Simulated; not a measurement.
## GaCo: B_T against temperature, fitted and tested on a withheld row

System: GaCo, 1 Ga and 1 Co in the cell, space group Pm-3m. Cell as run: a = 2.882, b = 2.882, c = 2.882 Å, angles 90.0, 90.0, 90.0°, 2 atoms. From the study “Quasi-harmonic thermodynamics of GaCo (Pm-3m)”.

Method: DFT PBE, scalar-relativistic, plane waves, PAW. Settings shared by all rows: cutoff 487.2 eV, 16×16×16 k-mesh, Gaussian occupations, smearing width 0.15 eV, collinear spin, 2×2×2 q-mesh, starting moments -0 0.13 μB. The program's warnings: thermal expansion settings. The q-mesh is coarse, and the expansion can converge slowly with it. C_P at room temperature is 98 % of the classical 3R an atom; C_V is 95 %, and the rest is expansion work. In this metal the study includes the electrons' free energy, which adds a term that grows with temperature, so the heat capacities need not level off at 3R.

Quasi-harmonic; a, b, c are the run's own cell vectors.

Results; the value marked ? is withheld:

| temperature (K) | B_T (GPa) |
| --- | --- |
| 0 | 171.39 |
| 50 | 171.11 |
| 100 | 169.54 |
| 150 | 167.40 |
| 200 | 165.10 |
| 250 | 162.73 |
| 298.15 | 160.40 |
| 300 | 160.31 |
| 350 | ? |
| 400 | 155.39 |
| 450 | 152.92 |
| 500 | 150.47 |

What B_T should the row at temperature = 350 K hold? Fit a suitable law to the other rows.

**Law.** Once most modes are excited, both the growth of the volume and the vibrations' own part of the curvature go almost in proportion to T, so B_T is close to a straight line. Only rows from 300 K up are used. In symbols, B_T = c0 + c1 τ, τ = T/100 K, with B_T in GPa.

**Fit.** Least squares on 4 rows: the means are 4.125 for τ and 154.773 for the value; the sums about the means are Sxx = 2.1875 and Sxy = -10.7663. So c1 = Sxy/Sxx = -4.9217 and c0 = 154.773 − c1 × 4.125 = 175.075.

| temperature (K) | τ | computed | fit | computed − fit |
| --- | --- | --- | --- | --- |
| 300 | 3 | 160.31 | 160.310 | 0.000 |
| 400 | 4 | 155.39 | 155.388 | 0.002 |
| 450 | 4.5 | 152.92 | 152.927 | -0.007 |
| 500 | 5 | 150.47 | 150.466 | 0.004 |

The modulus falls by 4.92 GPa for each 100 K, 3.1 % of its value at 300 K.

**Prediction.** At temperature = 350 K, τ = 3.5, so the law predicts 157.849 GPa. The computed value is 157.86 GPa, 0.011 above the prediction (under 0.1 % of it). The row lies between fitted rows, so this is an interpolation. The miss is 2.6 times the rms residual of the fit, 0.004.

Cost of the run (DFPT phonons and thermal expansion, PBE, spin-polarised, GaCo, 2 atoms, k-mesh 16×16×16, cutoff 487.2 eV, q-mesh 2×2×2): 25 min of wall time on 4 threads of Arm Neoverse V1, shared host.

[Hosts, paths, dates, database ids (printed as entryN), source tags and the programs' standing remarks are cut or masked in the printed files.]

[A step with changed settings may run another functional than the one named; its input shows which.]

[Pressures of single members of a volume series are the stress at the run's cutoff; with an incomplete basis they can lie off −dE/dV of the same runs, and they are not shown converged.]
